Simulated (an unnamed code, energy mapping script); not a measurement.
**EuGe3Pt: J from the energies of magnetic orders**

Wanted: the magnetic order of EuGe3Pt, its couplings and an estimate of its ordering temperature, by PBE+U (3.96 eV).

Program: the unnamed code. Level of theory: PBE with U = 3.96 eV on Eu f, ortho-atomic projectors; plane waves, U on orthogonalised atomic orbitals unless named otherwise, collinear spin, no spin–orbit coupling. Results are calculated unless marked as measured.

This is a report of a sequence of runs, with most program output left out.

### Step 1. Set-up

Symmetry: I4mm, No. 107, tetragonal system. Conventional cell: a = 4.463 Å, b = 4.463 Å, c = 10.062 Å, α = 90.00°, β = 90.00°, γ = 90.00°. Nearest to Eu lie 12 Ge at 3.30 to 3.41 Å and 5 Pt at 3.49 to 3.55 Å. Nearest to Ge lie 1 Pt at 2.45 Å and 4 Ge at 2.68 Å and 4 Eu at 3.30 Å. Nearest to Ge lie 2 Pt at 2.49 Å and 6 Ge at 2.68 to 3.16 Å and 4 Eu at 3.31 to 3.41 Å. Nearest to Pt lie 5 Ge at 2.45 to 2.49 Å and 5 Eu at 3.49 to 3.55 Å. Farther neighbours are not listed.

As a file:

```cif
data_structure
_symmetry_space_group_name_H-M 'P 1'
_symmetry_Int_Tables_number 1
_cell_length_a 5.9392
_cell_length_b 5.9392
_cell_length_c 5.9392
_cell_angle_alpha 135.859
_cell_angle_beta 135.859
_cell_angle_gamma 64.199
_cell_volume 100.23
loop_
_atom_site_label
_atom_site_type_symbol
_atom_site_fract_x
_atom_site_fract_y
_atom_site_fract_z
_atom_site_occupancy
Eu1 Eu 0.00000 0.00000 0.00000 1
Ge2 Ge 0.40450 0.40450 0.00000 1
Ge3 Ge 0.75688 0.25688 0.50000 1
Ge4 Ge 0.25688 0.75688 0.50000 1
Pt5 Pt 0.64751 0.64751 0.00000 1
```

The U corrects the self-interaction that lets semilocal functionals spread d and f electrons too far. Its value here is typed, not computed.

### Step 2. A run to fix the orbital filling

A corrected shell can settle in several orbital fillings. One parallel run, with an occupation width a fifth wider than the orders use, therefore is to supply the occupation matrices. All orders start from them.

input.yaml

```yaml
crystal:
  lattice:
    - [-2.23165, 2.23165, 5.03125]
    - [2.23165, -2.23165, 5.03125]
    - [2.23165, 2.23165, -5.03125]
  atoms:
    - { symbol: Eu, position: [0.0, 0.0, 0.0], spin: 7.0 }
    - { symbol: Ge, position: [0.4045, 0.4045, 0.0] }
    - { symbol: Ge, position: [0.75688, 0.25688, 0.5] }
    - { symbol: Ge, position: [0.25688, 0.75688, 0.5] }
    - { symbol: Pt, position: [0.64751, 0.64751, 0.0] }
magnetization:
  spin_polarized: true
kpoints:
  mp_grid: { grid: [9, 9, 9] }
hamiltonian:
  xc: pbe
  hubbard:
    sites: [{ species: Eu, l: f, u_eff: 3.96 }]
    projectors: ortho-atomic
scf:
  occupations: { method: fermi_dirac, width: 0.12 }
output:
  eigenvalues: true
```

On the command line:

```sh
dft run input.yaml --threads 4 --pin off --max-ram 8192MiB --backend cpu --events-out ev --progress --plain --runs-dir out
```

Wall time 68 s (4 threads of Arm Neoverse V1, shared host); peak memory 1 GiB; 4.4 min of CPU time.

Read from the output:

| Item | Value |
| --- | --- |
| final state | ferromagnetic |
| electrons in the corrected shells | 6.924 e |
| largest moment | 6.888 μB |

### Step 3. Order 1: parallel, cell A of 10 atoms

The parallel order is the zero of energy for this cell and mesh.

input.yaml

```yaml
crystal:
  lattice:
    - [2.23165, -2.23165, -5.03125]
    - [2.23165, -2.23165, 5.03125]
    - [-4.4633, -4.4633, 0.0]
  atoms:
    - { symbol: Eu, position: [0.5, 0.5, 0.5], spin: 7.0 }
    - { symbol: Eu, position: [0.0, 0.0, 0.0], spin: 7.0 }
    - { symbol: Ge, position: [0.0955, 0.9045, 0.5] }
    - { symbol: Ge, position: [0.5955, 0.4045, 0.0] }
    - { symbol: Ge, position: [0.99312, 0.50688, 0.25] }
    - { symbol: Ge, position: [0.49312, 0.00688, 0.75] }
    - { symbol: Ge, position: [0.49312, 0.00688, 0.25] }
    - { symbol: Ge, position: [0.99312, 0.50688, 0.75] }
    - { symbol: Pt, position: [0.85249, 0.14751, 0.5] }
    - { symbol: Pt, position: [0.35249, 0.64751, 0.0] }
magnetization:
  spin_polarized: true
kpoints:
  mp_grid: { grid: [5, 5, 5] }
hamiltonian:
  xc: pbe
  hubbard:
    sites:
      - { species: Eu, l: f, u_eff: 3.96 }
      - { site: 0, l: f, u_eff: 3.96, starting_ns: [{ spin: up, occupation_matrix: eu1_major }, { spin: down, occupation_matrix: eu1_minor }] }
      - { site: 1, l: f, u_eff: 3.96, starting_ns: [{ spin: up, occupation_matrix: eu1_major }, { spin: down, occupation_matrix: eu1_minor }] }
    projectors: ortho-atomic
    occupation_matrices:
      eu1_major:
        matrix:
          - [0.988, 0.0, 0.0, 0.0, 0.0, 0.0, 0.0]
          - [0.0, 0.989, 0.0, 0.0, 0.0, -0.004, 0.0]
          - [0.0, 0.0, 0.989, 0.0, 0.0, 0.0, 0.004]
          - [0.0, 0.0, 0.0, 0.99, 0.0, 0.0, 0.0]
          - [0.0, 0.0, 0.0, 0.0, 0.98, 0.0, 0.0]
          - [0.0, -0.004, 0.0, 0.0, 0.0, 0.988, 0.0]
          - [0.0, 0.0, 0.004, 0.0, 0.0, 0.0, 0.988]
      eu1_minor:
        matrix:
          - [0.002, 0.0, 0.0, 0.0, 0.0, 0.0, 0.0]
          - [0.0, 0.001, 0.0, 0.0, 0.0, 0.0, 0.0]
          - [0.0, 0.0, 0.001, 0.0, 0.0, 0.0, 0.0]
          - [0.0, 0.0, 0.0, 0.003, 0.0, 0.0, 0.0]
          - [0.0, 0.0, 0.0, 0.0, 0.002, 0.0, 0.0]
          - [0.0, 0.0, 0.0, 0.0, 0.0, 0.002, 0.0]
          - [0.0, 0.0, 0.0, 0.0, 0.0, 0.0, 0.002]
scf:
  occupations: { method: fermi_dirac, width: 0.1 }
output:
  eigenvalues: true
```

Elapsed: 57 s, on 4 threads; peak memory 1.4 GiB.

Spin moment in the sphere by atom:

```
atom  spin moment in the sphere (μB)
 Eu1                            6.89
 Eu2                            6.89
 Ge3                           -0.01
 Ge4                           -0.01
 Ge5                           -0.01
 Ge6                           -0.01
 Ge7                           -0.01
 Ge8                           -0.01
 Pt9                           -0.02
Pt10                           -0.02
```

The run ends ferromagnetic.

### Step 4. Run 2 (compensated +−; cell A, 10 atoms)

This order reverses 4 of the 4 neighbours at 4.46 Å, 4 of the 8 neighbours at 5.94 Å and 0 of the 4 neighbours at 6.31 Å, counted for an average magnetic atom.

input.yaml, as its differences from that of step 3:

```diff
@@ -7,3 +7,3 @@
     - { symbol: Eu, position: [0.5, 0.5, 0.5], spin: 7.0 }
-    - { symbol: Eu, position: [0.0, 0.0, 0.0], spin: 7.0 }
+    - { symbol: Eu, position: [0.0, 0.0, 0.0], spin: -7.0 }
     - { symbol: Ge, position: [0.0955, 0.9045, 0.5] }
@@ -26,3 +26,3 @@
       - { site: 0, l: f, u_eff: 3.96, starting_ns: [{ spin: up, occupation_matrix: eu1_major }, { spin: down, occupation_matrix: eu1_minor }] }
-      - { site: 1, l: f, u_eff: 3.96, starting_ns: [{ spin: up, occupation_matrix: eu1_major }, { spin: down, occupation_matrix: eu1_minor }] }
+      - { site: 1, l: f, u_eff: 3.96, starting_ns: [{ spin: up, occupation_matrix: eu1_minor }, { spin: down, occupation_matrix: eu1_major }] }
     projectors: ortho-atomic
```

Wall time 56 s (4 threads); peak memory 1.4 GiB.

Spin moment in the sphere by atom:

```
atom  spin moment in the sphere (μB)
 Eu1                            6.89
 Eu2                           -6.89
 Ge3                            0.00
 Ge4                            0.00
 Ge5                            0.00
 Ge6                            0.00
 Ge7                            0.00
 Ge8                            0.00
 Pt9                            0.00
Pt10                            0.00
```

The run ends antiferromagnetic, 0.17 meV a magnetic atom below the parallel order of its cell (energies taken at zero occupation width, not the printed F).

### Step 5. Order 3: parallel, cell B of 10 atoms

The parallel order again, as the reference for this cell.

This run holds the same structure in another cell (a 5.939 → 4.463 Å, c 6.312 → 8.667 Å, α 90.0 → 72.6°, β 90.0 → 75.1°, γ 115.8 → 67.9°).

input.yaml

```yaml
crystal:
  lattice:
    - [4.4633, 0.0, 0.0]
    - [2.23165, -2.23165, -5.03125]
    - [2.23165, 6.69495, -5.03125]
  atoms:
    - { symbol: Eu, position: [0.0, 0.0, 0.0], spin: 7.0 }
    - { symbol: Eu, position: [0.0, 0.5, 0.5], spin: 7.0 }
    - { symbol: Ge, position: [0.4045, 0.39325, 0.79775] }
    - { symbol: Ge, position: [0.4045, 0.89325, 0.29775] }
    - { symbol: Ge, position: [0.25688, 0.36468, 0.12156] }
    - { symbol: Ge, position: [0.25688, 0.86468, 0.62156] }
    - { symbol: Ge, position: [0.75688, 0.61468, 0.87156] }
    - { symbol: Ge, position: [0.75688, 0.11468, 0.37156] }
    - { symbol: Pt, position: [0.64751, 0.028735, 0.676245] }
    - { symbol: Pt, position: [0.64751, 0.528735, 0.176245] }
magnetization:
  spin_polarized: true
kpoints:
  mp_grid: { grid: [7, 7, 7] }
hamiltonian:
  xc: pbe
  hubbard:
    sites:
      - { species: Eu, l: f, u_eff: 3.96 }
      - { site: 0, l: f, u_eff: 3.96, starting_ns: [{ spin: up, occupation_matrix: eu1_major }, { spin: down, occupation_matrix: eu1_minor }] }
      - { site: 1, l: f, u_eff: 3.96, starting_ns: [{ spin: up, occupation_matrix: eu1_major }, { spin: down, occupation_matrix: eu1_minor }] }
    projectors: ortho-atomic
    occupation_matrices:
      eu1_major:
        matrix:
          - [0.988, 0.0, 0.0, 0.0, 0.0, 0.0, 0.0]
          - [0.0, 0.989, 0.0, 0.0, 0.0, -0.004, 0.0]
          - [0.0, 0.0, 0.989, 0.0, 0.0, 0.0, 0.004]
          - [0.0, 0.0, 0.0, 0.99, 0.0, 0.0, 0.0]
          - [0.0, 0.0, 0.0, 0.0, 0.98, 0.0, 0.0]
          - [0.0, -0.004, 0.0, 0.0, 0.0, 0.988, 0.0]
          - [0.0, 0.0, 0.004, 0.0, 0.0, 0.0, 0.988]
      eu1_minor:
        matrix:
          - [0.002, 0.0, 0.0, 0.0, 0.0, 0.0, 0.0]
          - [0.0, 0.001, 0.0, 0.0, 0.0, 0.0, 0.0]
          - [0.0, 0.0, 0.001, 0.0, 0.0, 0.0, 0.0]
          - [0.0, 0.0, 0.0, 0.003, 0.0, 0.0, 0.0]
          - [0.0, 0.0, 0.0, 0.0, 0.002, 0.0, 0.0]
          - [0.0, 0.0, 0.0, 0.0, 0.0, 0.002, 0.0]
          - [0.0, 0.0, 0.0, 0.0, 0.0, 0.0, 0.002]
scf:
  occupations: { method: fermi_dirac, width: 0.1 }
output:
  eigenvalues: true
```

Wall time 4.1 min (4 threads); peak memory 3.3 GiB.

The run ends ferromagnetic. For each magnetic atom its energy differs from the parallel run of the first cell by 10.08 meV, an error that one common reference would have brought in.

### Step 6. Order 4: compensated +−, cell B of 10 atoms

This order reverses 2 of the 4 neighbours at 4.46 Å, 4 of the 8 neighbours at 5.94 Å and 4 of the 4 neighbours at 6.31 Å, counted for an average magnetic atom.

input.yaml, as its differences from that of step 5:

```diff
@@ -7,3 +7,3 @@
     - { symbol: Eu, position: [0.0, 0.0, 0.0], spin: 7.0 }
-    - { symbol: Eu, position: [0.0, 0.5, 0.5], spin: 7.0 }
+    - { symbol: Eu, position: [0.0, 0.5, 0.5], spin: -7.0 }
     - { symbol: Ge, position: [0.4045, 0.39325, 0.79775] }
@@ -26,3 +26,3 @@
       - { site: 0, l: f, u_eff: 3.96, starting_ns: [{ spin: up, occupation_matrix: eu1_major }, { spin: down, occupation_matrix: eu1_minor }] }
-      - { site: 1, l: f, u_eff: 3.96, starting_ns: [{ spin: up, occupation_matrix: eu1_major }, { spin: down, occupation_matrix: eu1_minor }] }
+      - { site: 1, l: f, u_eff: 3.96, starting_ns: [{ spin: up, occupation_matrix: eu1_minor }, { spin: down, occupation_matrix: eu1_major }] }
     projectors: ortho-atomic
```

Wall time 2.4 min (4 threads); peak memory 3 GiB.

The run ends antiferromagnetic, 1.87 meV a magnetic atom below the parallel order of its cell (energies taken at zero occupation width, not the printed F).

### Step 7. Order 5: parallel, cell C of 10 atoms

This run holds the same structure in another cell (b 5.939 → 4.463 Å, c 8.667 → 10.062 Å, α 72.6 → 90.0°, β 75.1 → 90.0°, γ 67.9 → 90.0°).

input.yaml

```yaml
crystal:
  lattice:
    - [0.0, -4.4633, 0.0]
    - [-4.4633, 0.0, 0.0]
    - [0.0, 0.0, -10.0625]
  atoms:
    - { symbol: Eu, position: [0.5, 0.5, 0.5], spin: 7.0 }
    - { symbol: Eu, position: [0.0, 0.0, 0.0], spin: 7.0 }
    - { symbol: Ge, position: [0.5, 0.5, 0.0955] }
    - { symbol: Ge, position: [0.0, 0.0, 0.5955] }
    - { symbol: Ge, position: [0.0, 0.5, 0.24312] }
    - { symbol: Ge, position: [0.5, 0.0, 0.74312] }
    - { symbol: Ge, position: [0.5, 0.0, 0.24312] }
    - { symbol: Ge, position: [0.0, 0.5, 0.74312] }
    - { symbol: Pt, position: [0.5, 0.5, 0.85249] }
    - { symbol: Pt, position: [0.0, 0.0, 0.35249] }
magnetization:
  spin_polarized: true
kpoints:
  mp_grid: { grid: [6, 6, 3] }
hamiltonian:
  xc: pbe
  hubbard:
    sites:
      - { species: Eu, l: f, u_eff: 3.96 }
      - { site: 0, l: f, u_eff: 3.96, starting_ns: [{ spin: up, occupation_matrix: eu1_major }, { spin: down, occupation_matrix: eu1_minor }] }
      - { site: 1, l: f, u_eff: 3.96, starting_ns: [{ spin: up, occupation_matrix: eu1_major }, { spin: down, occupation_matrix: eu1_minor }] }
    projectors: ortho-atomic
    occupation_matrices:
      eu1_major:
        matrix:
          - [0.988, 0.0, 0.0, 0.0, 0.0, 0.0, 0.0]
          - [0.0, 0.989, 0.0, 0.0, 0.0, -0.004, 0.0]
          - [0.0, 0.0, 0.989, 0.0, 0.0, 0.0, 0.004]
          - [0.0, 0.0, 0.0, 0.99, 0.0, 0.0, 0.0]
          - [0.0, 0.0, 0.0, 0.0, 0.98, 0.0, 0.0]
          - [0.0, -0.004, 0.0, 0.0, 0.0, 0.988, 0.0]
          - [0.0, 0.0, 0.004, 0.0, 0.0, 0.0, 0.988]
      eu1_minor:
        matrix:
          - [0.002, 0.0, 0.0, 0.0, 0.0, 0.0, 0.0]
          - [0.0, 0.001, 0.0, 0.0, 0.0, 0.0, 0.0]
          - [0.0, 0.0, 0.001, 0.0, 0.0, 0.0, 0.0]
          - [0.0, 0.0, 0.0, 0.003, 0.0, 0.0, 0.0]
          - [0.0, 0.0, 0.0, 0.0, 0.002, 0.0, 0.0]
          - [0.0, 0.0, 0.0, 0.0, 0.0, 0.002, 0.0]
          - [0.0, 0.0, 0.0, 0.0, 0.0, 0.0, 0.002]
scf:
  occupations: { method: fermi_dirac, width: 0.1 }
output:
  eigenvalues: true
```

Run time: 50 s. Hardware: 4 threads; peak memory 1.2 GiB; 3.2 min of CPU time.

The run ends ferromagnetic. For each magnetic atom its energy differs from the parallel run of the first cell by 23.68 meV, an error that one common reference would have brought in.

### Step 8. Order 6: compensated +−, cell C of 10 atoms

This order reverses 0 of the 4 neighbours at 4.46 Å, 8 of the 8 neighbours at 5.94 Å and 0 of the 4 neighbours at 6.31 Å, counted for an average magnetic atom.

input.yaml, as its differences from that of step 7:

```diff
@@ -7,3 +7,3 @@
     - { symbol: Eu, position: [0.5, 0.5, 0.5], spin: 7.0 }
-    - { symbol: Eu, position: [0.0, 0.0, 0.0], spin: 7.0 }
+    - { symbol: Eu, position: [0.0, 0.0, 0.0], spin: -7.0 }
     - { symbol: Ge, position: [0.5, 0.5, 0.0955] }
@@ -26,3 +26,3 @@
       - { site: 0, l: f, u_eff: 3.96, starting_ns: [{ spin: up, occupation_matrix: eu1_major }, { spin: down, occupation_matrix: eu1_minor }] }
-      - { site: 1, l: f, u_eff: 3.96, starting_ns: [{ spin: up, occupation_matrix: eu1_major }, { spin: down, occupation_matrix: eu1_minor }] }
+      - { site: 1, l: f, u_eff: 3.96, starting_ns: [{ spin: up, occupation_matrix: eu1_minor }, { spin: down, occupation_matrix: eu1_major }] }
     projectors: ortho-atomic
```

Elapsed: 28 s, on 4 threads; peak memory 1.1 GiB; 1.8 min of CPU time.

The run ends antiferromagnetic, 3.78 meV a magnetic atom below the parallel order of its cell (energies taken at zero occupation width, not the printed F).

### Step 9. Order 7: parallel, cell D of 15 atoms

input.yaml

```yaml
crystal:
  lattice:
    - [-2.23165, 2.23165, 5.03125]
    - [4.4633, 4.4633, 0.0]
    - [-6.69495, 2.23165, -5.03125]
  atoms:
    - { symbol: Eu, position: [0.0, 0.0, 0.0], spin: 7.0 }
    - { symbol: Eu, position: [0.666666667, 0.333333333, 0.666666667], spin: 7.0 }
    - { symbol: Eu, position: [0.333333333, 0.666666667, 0.333333333], spin: 7.0 }
    - { symbol: Ge, position: [0.539333333, 0.865166667, 0.730333333] }
    - { symbol: Ge, position: [0.206, 0.1985, 0.397] }
    - { symbol: Ge, position: [0.872666667, 0.531833333, 0.063666667] }
    - { symbol: Ge, position: [0.509173333, 0.247706667, 0.995413333] }
    - { symbol: Ge, position: [0.17584, 0.58104, 0.66208] }
    - { symbol: Ge, position: [0.842506667, 0.914373333, 0.328746667] }
    - { symbol: Ge, position: [0.17584, 0.08104, 0.66208] }
    - { symbol: Ge, position: [0.842506667, 0.414373333, 0.328746667] }
    - { symbol: Ge, position: [0.509173333, 0.747706667, 0.995413333] }
    - { symbol: Pt, position: [0.863346667, 0.784163333, 0.568326667] }
    - { symbol: Pt, position: [0.530013333, 0.117496667, 0.234993333] }
    - { symbol: Pt, position: [0.19668, 0.45083, 0.90166] }
magnetization:
  spin_polarized: true
kpoints:
  mp_grid: { grid: [5, 5, 5] }
hamiltonian:
  xc: pbe
  hubbard:
    sites:
      - { species: Eu, l: f, u_eff: 3.96 }
      - { site: 0, l: f, u_eff: 3.96, starting_ns: [{ spin: up, occupation_matrix: eu1_major }, { spin: down, occupation_matrix: eu1_minor }] }
      - { site: 1, l: f, u_eff: 3.96, starting_ns: [{ spin: up, occupation_matrix: eu1_major }, { spin: down, occupation_matrix: eu1_minor }] }
      - { site: 2, l: f, u_eff: 3.96, starting_ns: [{ spin: up, occupation_matrix: eu1_major }, { spin: down, occupation_matrix: eu1_minor }] }
    projectors: ortho-atomic
    occupation_matrices:
      eu1_major:
        matrix:
          - [0.988, 0.0, 0.0, 0.0, 0.0, 0.0, 0.0]
          - [0.0, 0.989, 0.0, 0.0, 0.0, -0.004, 0.0]
          - [0.0, 0.0, 0.989, 0.0, 0.0, 0.0, 0.004]
          - [0.0, 0.0, 0.0, 0.99, 0.0, 0.0, 0.0]
          - [0.0, 0.0, 0.0, 0.0, 0.98, 0.0, 0.0]
          - [0.0, -0.004, 0.0, 0.0, 0.0, 0.988, 0.0]
          - [0.0, 0.0, 0.004, 0.0, 0.0, 0.0, 0.988]
      eu1_minor:
        matrix:
          - [0.002, 0.0, 0.0, 0.0, 0.0, 0.0, 0.0]
          - [0.0, 0.001, 0.0, 0.0, 0.0, 0.0, 0.0]
          - [0.0, 0.0, 0.001, 0.0, 0.0, 0.0, 0.0]
          - [0.0, 0.0, 0.0, 0.003, 0.0, 0.0, 0.0]
          - [0.0, 0.0, 0.0, 0.0, 0.002, 0.0, 0.0]
          - [0.0, 0.0, 0.0, 0.0, 0.0, 0.002, 0.0]
          - [0.0, 0.0, 0.0, 0.0, 0.0, 0.0, 0.002]
scf:
  occupations: { method: fermi_dirac, width: 0.1 }
output:
  eigenvalues: true
```

Elapsed: 3.9 min, on 4 threads; peak memory 3.3 GiB; 15 min of CPU time.

The run ends ferromagnetic. For each magnetic atom its energy differs from the parallel run of the first cell by 3.16 meV, an error that one common reference would have brought in.

(Part 1 of 2 ends here.)

[Logs and program files are shortened in this print: banners, set-up blocks, solver, clock and traceback lines can be left out without a mark of their own.]

[Logs are printed without paths, hosts, clocks, repeated set-up lines and the standing remarks that a program may print on its own settings, such as how far it seeks lower states.]

[Hosts, paths, dates, database ids (printed as entryN), source tags and the programs' standing remarks are cut or masked in the printed files.]

[Where a cell is said to come from a database of computed structures, the database is the Materials Project.]
